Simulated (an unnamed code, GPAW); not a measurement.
# CoAsS3 (model structure): what the settings do to the optical spectrum

How far do the settings move the optical read-outs of CoAsS3 (model structure)? The structure is a model built here, which may or may not match a known phase. It was built so: All Bi replaced by As and O replaced by S in the P4mm structure of CoBiO3. The cell is first relaxed with the unnamed code.

Method: DFT, LDA, plane-wave PAW (GPAW data sets), scalar-relativistic, RPA, optical limit, in GPAW 26.7.0.

### 1. The structure

The structure is tetragonal, space group P4mm (No. 99). Conventional cell: a = 4.349 Å, b = 4.349 Å, c = 4.696 Å, α = 90.00°, β = 90.00°, γ = 90.00°. Nearest to As lie 4 S at 2.74 Å. Nearest to Co lie 6 S at 2.16 to 2.53 Å. Nearest to S lie 2 Co at 2.20 Å. S has 2 Co at 2.16 to 2.53 Å nearest. All Bi replaced by As and O replaced by S in the P4mm structure of CoBiO3. Farther neighbours and most contacts between anions are not listed.

### 2. Relaxation

The structure was built or cut out here, so it is relaxed before any spectrum is computed.

This step: DFT, LDA, plane-wave PAW, default files, scalar-relativistic, relaxation (unnamed code).

input.yaml reads:

```yaml
crystal:
  lattice:
    - [4.34939303, 0.0, 0.0]
    - [0.0, 4.34939303, 0.0]
    - [0.0, 0.0, 4.69551429]
  atoms:
    - { symbol: As, position: [0.0, 0.0, 0.05095533] }
    - { symbol: Co, position: [0.5, 0.5, 0.62280656], spin: 2.0 }
    - { symbol: S, position: [0.0, 0.5, 0.69608487] }
    - { symbol: S, position: [0.5, 0.5, 0.16257231] }
    - { symbol: S, position: [0.5, 0.0, 0.69608487] }
magnetization:
  spin_polarized: true
kpoints:
  mp_grid: { grid: [5, 5, 5] }
scf:
  occupations: { method: fermi_dirac, width: 0.05 }
hamiltonian:
  xc: lda
output:
  forces: true
  stress: true
relax:
  f_tol: 0.02
  max_steps: 50
  cell: {}
```

Started as:

```bash
$ dft run input.yaml --threads 1 --pin off --max-ram 4096MiB --backend cpu --events-out ev --progress --plain --runs-dir out
```

Numbers of over 12 decimals in the logs are rounded to 6 here.

Log:

```text
Engine: dft, aarch64-unknown-linux-gnu
Pseudopotentials: kind: paw
Pseudopotential: As, paw, valence charge 15, recommended cutoff 420 eV (normal), As.paw
Pseudopotential: Co, paw, valence charge 17, recommended cutoff 420 eV (normal), Co.paw
Pseudopotential: S, paw, valence charge 6, recommended cutoff 420 eV (normal), S.paw
Functional definition: SPW92
[...]
cell:  # Å, volume = 87.1672 Å³
    - [4.121834, 0, 0]
    - [0, 4.121834, 0.0]
    - [0, 0.0, 5.130647]
  atoms:
    - { symbol: As, position: [0, 0, -0.014767] }
    - { symbol: Co, position: [0.5, 0.5, 0.594951] }
    - { symbol: S, position: [0, 0.5, 0.729362] }
    - { symbol: S, position: [0.5, 0.5, 0.189596] }
    - { symbol: S, position: [0.5, 0, 0.729362] }
[key lines of the parts left out:]
SCF converged after 9 iterations
Magnetization: -0.0000 μB (25.0000 up, 25.0000 down)
Free energy (F): -12445.388352 eV
Fermi energy:    9.055740 eV
P = ⅓ Tr σ = -0.0059 GPa (-0.059 kbar)
```

It took 3.3 min on 1 thread of Arm Neoverse V2, shared host; peak memory 0.37 GiB.

The steps of the relaxation:

| step | energy less that of the first step (eV) | largest force component (eV/Å) | pressure (GPa) | volume (Å³) |
| --- | --- | --- | --- | --- |
| 1 | 0.0000 | 2.1680 | -8.27 | 88.83 |
| 2 | -0.8096 | 0.8136 | -2.63 | 84.91 |
| 3 | -0.8414 | 0.9228 | 2.09 | 83.11 |
| 4 | -0.8923 | 0.3887 | 1.31 | 83.29 |
| 5 | -0.9303 | 0.1612 | 0.35 | 84.71 |
| 6 | -0.9520 | 0.4584 | -1.74 | 87.33 |
| 7 | -0.9335 | 0.6063 | -0.80 | 88.70 |
| 8 | -0.9721 | 0.0555 | -0.06 | 86.97 |
| 9 | -0.9728 | 0.0296 | 0.22 | 86.73 |
| 10 | -0.9729 | 0.0153 | -0.03 | 86.98 |
| 11 | -0.9729 | 0.0114 | -0.02 | 86.92 |
| 12* | -0.9769 | 0.0154 | 0.09 | 86.92 |
| 13 | -0.9772 | 0.0055 | -0.01 | 87.17 |
| 14* | -0.9772 | 0.0055 | -0.01 | 87.17 |

Relaxation steps marked * repeat the geometry before them on a plane-wave basis chosen anew for their cell, so energy and pressure can jump there. Relaxation step 7 was tried and not accepted.

The run keeps the 8 symmetry operations that it works with, so distortions that break them were not tested.

| conventional cell, symmetrised | before | after | change |
| --- | --- | --- | --- |
| a (Å) | 4.349 | 4.122 | -5.2 % |
| b (Å) | 4.349 | 4.122 | -5.2 % |
| c (Å) | 4.696 | 5.131 | +9.3 % |
| volume (Å³/atom) | 17.77 | 17.43 | -1.9 % |

The atoms that moved most (Å, as changes of fractional coordinates times the final cell):

| atom | dx | dy | dz | length |
| --- | --- | --- | --- | --- |
| As1 | 0.000 | 0.000 | -0.337 | 0.337 |
| S3 | 0.000 | 0.000 | 0.171 | 0.171 |
| S5 | 0.000 | 0.000 | 0.171 | 0.171 |
| Co2 | 0.000 | 0.000 | -0.143 | 0.143 |
| S4 | 0.000 | 0.000 | 0.139 | 0.139 |

The relaxed structure:

```xyz
5
Lattice="4.1218 0.0000 0.0000 0.0000 4.1218 0.0000 0.0000 0.0000 5.1306" Properties=species:S:1:pos:R:3 pbc="T T T"
As    0.0000    0.0000   -0.0758
Co    2.0609    2.0609    3.0525
S     0.0000    2.0609    3.7421
S     2.0609    2.0609    0.9728
S     2.0609    0.0000    3.7421
```

The relaxation ends with a largest force component of 0.0055 eV/Å and a pressure of -0.01 GPa. The starting moments have collapsed: the run ends non-magnetic.

### 3. Ground state

First the ground state: is it a metal or has it a gap?

This step: DFT, LDA, plane-wave PAW (GPAW data sets), scalar-relativistic, ground state (GPAW 26.7.0).

gs.py reads:

```python
from ase import Atoms
from ase.dft.bandgap import bandgap
from gpaw import GPAW, PW, FermiDirac

atoms = Atoms(['As', 'Co', 'S', 'S', 'S'],
              cell=[[4.12183411, 0.00000000, 0.00000000],
                    [0.00000000, 4.12183411, 0.00000000],
                    [0.00000000, 0.00000000, 5.13064714]],
              scaled_positions=[[1.00000000, 0.00000000, 0.98523299],
                                [0.50000000, 0.50000000, 0.59495066],
                                [0.00000000, 0.50000000, 0.72936195],
                                [0.50000000, 0.50000000, 0.18959638],
                                [0.50000000, 0.00000000, 0.72936195]],
              pbc=[True, True, True])
atoms.set_initial_magnetic_moments([0.0, 2.0, 0.0, 0.0, 0.0])
atoms.calc = GPAW(mode=PW(500), xc='LDA', kpts={'size': (6, 6, 5), 'gamma': True},
                  occupations=FermiDirac(0.05), maxiter=150, txt='gs.txt')
print('energy (eV)', atoms.get_potential_energy())
print('Fermi level (eV)', atoms.calc.get_fermi_level())
print('valence electrons', atoms.calc.get_number_of_electrons())
print('gap (eV)', bandgap(atoms.calc, output=None)[0])
print('direct gap (eV)', bandgap(atoms.calc, direct=True, output=None)[0])
print('moments', atoms.get_magnetic_moments().round(3).tolist())
atoms.calc.write('gs.gpw')
```

Started as:

```bash
$ OMP_NUM_THREADS=1 python gs.py
```

Log:

```text
__  _  _
 | _ |_)|_||  |
 |__||  | ||/\| - 26.7.0

Versions:
  Python: 3.12.14
  ASE:    3.29.0
  Numpy:  2.5.5
  Scipy:  1.18.1
  Libxc:  7.0.0

Input parameters:
  mode=PW(ecut=500.0),
  kpts=MonkhorstPack(size=(6, 6, 5), gamma=True),
  maxiter=150,
  occupations=Occupations(name='fermi-dirac', width=0.05, fixmagmom=False),
  xc=XC(name='LDA')

Diagonalizing LCAO Hamiltonian
Converting LCAO to pw mode
    .---------.
[...]
|         22 |        12.568 |     0.000 |        12.568 |     0.000 |
|        ... |               |           |               |           |
|         24 |        14.468 |     0.000 |        14.468 |     0.000 |

No gap
No difference between direct/indirect transitions

--- standard output ---
energy (eV) -29.085905
Fermi level (eV) 6.646850
valence electrons 32.0
gap (eV) 0.0
direct gap (eV) 0.0
moments [-0.0, 0.0, 0.0, 0.0, 0.0]
[key lines of the parts left out:]
Converged in 14 steps
Free energy:     -29.097624
dipole moment: (-27.023113, -27.023113, 14.991008)  # |e|*Ang
```

This step gave:

* energy: -29.09 eV
* Fermi energy: 6.647 eV
* electrons: 32

There are states at the Fermi level within the smearing, so the occupations stay smeared and the carriers get a Drude term.

### 4. Bands for the response

The response needs many more empty bands than the density does.

This step: DFT, LDA, plane-wave PAW (GPAW data sets), scalar-relativistic, bands at fixed density (GPAW 26.7.0).

nscf.py reads:

```python
from ase.dft.bandgap import bandgap
from gpaw import GPAW, FermiDirac

calc = GPAW('gs.gpw').fixed_density(kpts={'size': (8, 8, 6), 'gamma': True}, nbands=52, convergence={'bands': 46},
                                    occupations=FermiDirac(0.05), txt='nscf.txt')
print('gap (eV)', bandgap(calc, output=None)[0])
print('direct gap (eV)', bandgap(calc, direct=True, output=None)[0])
print('top band over the Fermi level (eV)', min(calc.get_eigenvalues(kpt=k)[45] for k in range(len(calc.get_ibz_k_points()))) - calc.get_fermi_level())
calc.write('full.gpw', mode='all')
```

Started as:

```bash
$ OMP_NUM_THREADS=1 python nscf.py
```

Log:

```text
Diagonalizing LCAO Hamiltonian
Converting LCAO to pw mode
convergence criteria:
- Maximum integral of absolute [eigenst]ate change: 4e-08 eV^2 / valence electron
maximum number of iterations: 150

SCF iterations
|iter     |      energy | eigst |  dens |  magmom |
|iter:   1||             | +3.33 |       |  +0.0003|
|iter:   2||             | +2.14 |       |  +0.0003|
|iter:   3||             | +1.31 |       |  +0.0003|
[...]
|iter:  20||             | -7.13 |       |  +0.0003|
|iter:  21||             | -7.30 |       |  +0.0003|
|iter:  22||             | -7.53c|       |  +0.0003|
SCF steps: 22
  __  _  _
 | _ |_)|_||  |
 |__||  | ||/\| - 26.7.0

Versions:
  Python: 3.12.14
  ASE:    3.29.0
  Numpy:  2.5.5
  Scipy:  1.18.1
  Libxc:  7.0.0

Input parameters:
  mode=PW(ecut=500.0),
  convergence={'bands': 46},
  gpts=array([24, 24, 27]),
  kpts=MonkhorstPack(size=(8, 8, 6), gamma=True),
  maxiter=150,
  nbands=52,
  occupations=Occupations(name='fermi-dirac', width=0.05, fixmagmom=False),
  parallel={},
  xc=XC(name='LDA')

--- standard output ---
gap (eV) 0.0
direct gap (eV) 0.0
top band over the Fermi level (eV) 19.924404
```

### 5. Dielectric function, RPA

Transitions between filled and empty bands, summed over the zone, give the optical response, so mesh, band count and broadening shape it.

The induced potential is part of this response.

This step: DFT, LDA, plane-wave PAW (GPAW data sets), scalar-relativistic, RPA, optical limit (GPAW 26.7.0).

df.py reads:

```python
from gpaw.response.df import DielectricFunction

df = DielectricFunction('full.gpw', frequencies={'type': 'nonlinear', 'domega0': 0.03, 'omega2': 8},
                        ecut=50,
                        eta=0.2,
                        nbands=46,
                        rate=0.1,
                        txt='df.txt')
for direction in ['x', 'z']:
    df.get_dielectric_function(xc='RPA', direction=direction, filename=f'df_{direction}.csv')
```

Started as:

```bash
$ OMP_NUM_THREADS=1 python df.py
```

Log:

```text
Using integrator: PointIntegrator
NonLinearFrequencyDescriptor(from 0.000 to 39.119 eV, 432 points)
Nonperiodic BCs:  [False False False]
Using integrator: PointIntegrator
NonLinearFrequencyDescriptor(from 0.000 to 39.119 eV, 432 points)
Nonperiodic BCs:  [False False False]
Using integrator: PointIntegrator

Calculating chi0 body with:
    Ground state adapter containing:
    Number of spins: 2
    Number of kpoints: 384
    Number of irreducible kpoints: 60
    Number of completely occupied states: 13
    Number of partially occupied states: 18

[...]
Integral kind: spectral function wings

Calculating drude chi0 with:
    Number of frequency points:432
    Plasma frequency decay rate: 0.1 eV

    Ground state adapter containing:
    Number of spins: 2
    Number of kpoints: 384
    Number of irreducible kpoints: 60
    Number of completely occupied states: 13
    Number of partially occupied states: 18

Symmetries of q_c:
    Direct symmetries (Uq -> q): 8
    Indirect symmetries (TUq -> q): 8
In total 16 allowed symmetries.

60 groups of equivalent kpoints. 84.375% reduction.

Integral kind: intraband
Plasma frequency:
[[2.12+0.j 0.  +0.j 0.  +0.j]
 [0.  +0.j 2.12+0.j 0.  +0.j]
 [0.  +0.j 0.  +0.j 3.96-0.j]]
```

Sum at mesh points, not converged in k. Im ε against photon energy; read off at these points:

| photon energy (eV) | E ∥ x | E ∥ z |
| --- | --- | --- |
| 0.50 | 52.8 | 41.4 |
| 1.00 | 27.3 | 31.2 |
| 1.50 | 13.0 | 15.2 |
| 2.00 | 14.2 | 10.6 |
| 2.50 | 16.4 | 9.75 |
| 3.00 | 16.0 | 9.35 |
| 3.38 | 16.8 | 8.96 |
| 3.50 | 16.4 | 8.36 |
| 4.00 | 12.4 | 7.41 |
| 4.50 | 8.61 | 5.35 |
| 5.00 | 7.09 | 3.35 |
| 5.50 | 5.42 | 2.53 |
| 6.00 | 4.52 | 2.06 |
| 6.50 | 3.57 | 2.73 |
| 7.00 | 3.20 | 3.49 |
| 7.50 | 3.32 | 3.41 |
| 8.00 | 3.31 | 3.63 |
| 8.50 | 3.93 | 3.72 |
| 9.00 | 3.86 | 3.66 |
| 9.50 | 3.27 | 3.22 |
| 10.00 | 3.11 | 3.50 |
| 10.50 | 2.52 | 3.38 |
| 11.00 | 2.11 | 3.27 |
| 11.50 | 1.95 | 2.88 |
| 12.00 | 1.71 | 2.42 |
| 12.50 | 1.71 | 2.17 |
| 13.00 | 1.56 | 1.99 |
| 13.50 | 1.40 | 1.77 |
| 14.00 | 1.28 | 1.67 |
| 14.50 | 1.13 | 1.44 |
| 15.00 | 0.967 | 1.35 |
| 15.50 | 0.847 | 1.32 |
| 16.00 | 0.812 | 1.13 |
| 16.50 | 0.747 | 1.03 |
| 17.00 | 0.645 | 0.929 |
| 17.50 | 0.596 | 0.832 |
| 18.00 | 0.543 | 0.817 |
| 18.50 | 0.525 | 0.757 |
| 19.00 | 0.480 | 0.740 |
| 19.50 | 0.499 | 0.679 |

The Im ε (E ∥ x) has a distinct peak at 3.38 eV. 

### 6. Tetrahedron sum

Another way to do the sum over the zone.

Changes to df.py since step 5:

```diff
@@ -6,5 +6,6 @@
                         nbands=46,
+                        integrationmode='tetrahedron integration',
                         rate=0.1,
                         txt='df.txt')
-for direction in ['x', 'z']:
+for direction in ['x']:
     df.get_dielectric_function(xc='RPA', direction=direction, filename=f'df_{direction}.csv')
```

Started as:

```bash
$ OMP_NUM_THREADS=1 python df.py
```

Log:

```text
Using integrator: TetrahedronIntegrator
NonLinearFrequencyDescriptor(from 0.000 to 39.119 eV, 432 points)
Nonperiodic BCs:  [False False False]
Using integrator: TetrahedronIntegrator
NonLinearFrequencyDescriptor(from 0.000 to 39.119 eV, 432 points)
Nonperiodic BCs:  [False False False]
Using integrator: TetrahedronIntegrator

Calculating chi0 body with:
    Ground state adapter containing:
    Number of spins: 2
    Number of kpoints: 384
    Number of irreducible kpoints: 60
    Number of completely occupied states: 13
    Number of partially occupied states: 18

[...]
In total 16 allowed symmetries.

60 groups of equivalent kpoints. 84.375% reduction.

Calculating drude chi0 with:
    Number of frequency points:432
    Plasma frequency decay rate: 0.1 eV

    Ground state adapter containing:
    Number of spins: 2
    Number of kpoints: 384
    Number of irreducible kpoints: 60
    Number of completely occupied states: 13
    Number of partially occupied states: 18

Symmetries of q_c:
    Direct symmetries (Uq -> q): 8
    Indirect symmetries (TUq -> q): 8
In total 16 allowed symmetries.

60 groups of equivalent kpoints. 84.375% reduction.

Plasma frequency:
[[2.63+0.j 0.  +0.j 0.  -0.j]
 [0.  +0.j 2.63+0.j 0.  +0.j]
 [0.  +0.j 0.  +0.j 3.6 +0.j]]
```

The tetrahedron sum gives smoother curves; where it departs from the point sum, at least one of the two isn't converged on this mesh.

The runs together. The Im ε by photon energy; read off at these points:

| photon energy (eV) | base run | tetrahedron sum |
| --- | --- | --- |
| 0.50 | 52.8 | 115 |
| 1.00 | 27.3 | 43.2 |
| 1.50 | 13.0 | 17.0 |
| 2.00 | 14.2 | 15.3 |
| 2.50 | 16.4 | 17.2 |
| 3.00 | 16.0 | 16.9 |
| 3.38 | 16.8 | 16.5 |
| 3.50 | 16.4 | 16.4 |
| 4.00 | 12.4 | 12.1 |
| 4.50 | 8.61 | 8.60 |
| 5.00 | 7.09 | 7.26 |
| 5.50 | 5.42 | 5.39 |
| 6.00 | 4.52 | 4.48 |
| 6.50 | 3.57 | 3.72 |
| 7.00 | 3.20 | 3.28 |
| 7.50 | 3.32 | 3.27 |
| 8.00 | 3.31 | 3.33 |
| 8.50 | 3.93 | 3.97 |
| 9.00 | 3.86 | 3.78 |
| 9.50 | 3.27 | 3.34 |
| 10.00 | 3.11 | 3.10 |
| 10.50 | 2.52 | 2.66 |
| 11.00 | 2.11 | 2.16 |
| 11.50 | 1.95 | 1.91 |
| 12.00 | 1.71 | 1.80 |
| 12.50 | 1.71 | 1.75 |
| 13.00 | 1.56 | 1.56 |
| 13.50 | 1.40 | 1.40 |
| 14.00 | 1.28 | 1.28 |
| 14.50 | 1.13 | 1.12 |
| 15.00 | 0.967 | 0.953 |
| 15.50 | 0.847 | 0.848 |
| 16.00 | 0.812 | 0.816 |
| 16.50 | 0.747 | 0.749 |
| 17.00 | 0.645 | 0.656 |
| 17.50 | 0.596 | 0.614 |
| 18.00 | 0.543 | 0.569 |
| 18.50 | 0.525 | 0.526 |
| 19.00 | 0.480 | 0.496 |
| 19.50 | 0.499 | 0.507 |

### 7. Carrier damping, 0.4 eV

The Drude term's damping is changed.

Changes to df.py since step 6:

```diff
@@ -6,4 +6,3 @@
                         nbands=46,
-                        integrationmode='tetrahedron integration',
-                        rate=0.1,
+                        rate=0.4,
                         txt='df.txt')
```

Started as:

```bash
$ OMP_NUM_THREADS=1 python df.py
```

Log:

```text
Using integrator: PointIntegrator
NonLinearFrequencyDescriptor(from 0.000 to 39.119 eV, 432 points)
Nonperiodic BCs:  [False False False]
Using integrator: PointIntegrator
NonLinearFrequencyDescriptor(from 0.000 to 39.119 eV, 432 points)
Nonperiodic BCs:  [False False False]
Using integrator: PointIntegrator

Calculating chi0 body with:
    Ground state adapter containing:
    Number of spins: 2
    Number of kpoints: 384
    Number of irreducible kpoints: 60
    Number of completely occupied states: 13
    Number of partially occupied states: 18

[...]
Integral kind: spectral function wings

Calculating drude chi0 with:
    Number of frequency points:432
    Plasma frequency decay rate: 0.4 eV

    Ground state adapter containing:
    Number of spins: 2
    Number of kpoints: 384
    Number of irreducible kpoints: 60
    Number of completely occupied states: 13
    Number of partially occupied states: 18

Symmetries of q_c:
    Direct symmetries (Uq -> q): 8
    Indirect symmetries (TUq -> q): 8
In total 16 allowed symmetries.

60 groups of equivalent kpoints. 84.375% reduction.

Integral kind: intraband
Plasma frequency:
[[2.12+0.j 0.  +0.j 0.  +0.j]
 [0.  +0.j 2.12+0.j 0.  +0.j]
 [0.  +0.j 0.  +0.j 3.96-0.j]]
```

The runs together. The Im ε by photon energy; read off at these points:

| photon energy (eV) | base run | carrier damping, 0.4 eV |
| --- | --- | --- |
| 0.50 | 52.8 | - |
| 1.00 | 27.3 | - |
| 1.50 | 13.0 | 13.7 |
| 2.00 | 14.2 | 14.5 |
| 2.50 | 16.4 | 16.6 |
| 3.00 | 16.0 | 16.1 |
| 3.38 | 16.8 | 16.8 |
| 3.50 | 16.4 | 16.5 |
| 4.00 | 12.4 | 12.5 |
| 4.50 | 8.61 | 8.64 |
| 5.00 | 7.09 | 7.11 |
| 5.50 | 5.42 | 5.43 |
| 6.00 | 4.52 | 4.54 |
| 6.50 | 3.57 | 3.58 |
| 7.00 | 3.20 | 3.21 |
| 7.50 | 3.32 | 3.33 |
| 8.00 | 3.31 | 3.32 |
| 8.50 | 3.93 | 3.93 |
| 9.00 | 3.86 | 3.86 |
| 9.50 | 3.27 | 3.28 |
| 10.00 | 3.11 | 3.11 |
| 10.50 | 2.52 | 2.53 |
| 11.00 | 2.11 | 2.11 |
| 11.50 | 1.95 | 1.95 |
| 12.00 | 1.71 | 1.72 |
| 12.50 | 1.71 | 1.71 |
| 13.00 | 1.56 | 1.56 |
| 13.50 | 1.40 | 1.41 |
| 14.00 | 1.28 | 1.28 |
| 14.50 | 1.13 | 1.14 |
| 15.00 | 0.967 | 0.968 |
| 15.50 | 0.847 | 0.847 |
| 16.00 | 0.812 | 0.813 |
| 16.50 | 0.747 | 0.747 |
| 17.00 | 0.645 | 0.646 |
| 17.50 | 0.596 | 0.596 |
| 18.00 | 0.543 | 0.543 |
| 18.50 | 0.525 | 0.525 |
| 19.00 | 0.480 | 0.480 |
| 19.50 | 0.499 | 0.500 |

The Im ε (base run) has a distinct peak at 3.38 eV. 

### 8. Summary of results

**Reading.** The carriers' damping of 0.1 eV is typed, not computed; it shapes the response at the lowest energies. The magnetic state comes from one start and need not be the lowest. The curves end at 20 eV, about where the summed bands run out. In this version of GPAW the matrix elements of the optical limit are incomplete, which can lower ε − 1 by up to a tenth where first-row anions or d states rule, and shift it by more in d metals. GPAW's carrier term has the form −ωp²/(ω + i·rate)², which damps like twice the rate and fails at low energy, so the curves leave the lowest energies out. In the base run the sum runs over mesh points 0.20 Å⁻¹ apart with no interpolation, so peaks are partly noise of the mesh, and the Drude plasma energy, a sum over the Fermi surface, isn't converged.

[Machine, clock and banner lines and Python warnings are left out of the logs.]

[Logs are printed without paths, hosts, clocks, repeated set-up lines and the standing remarks that a program may print on its own settings, such as how far it seeks lower states.]

[Hosts, paths, dates, database ids (printed as entryN), source tags and the programs' standing remarks are cut or masked in the printed files.]
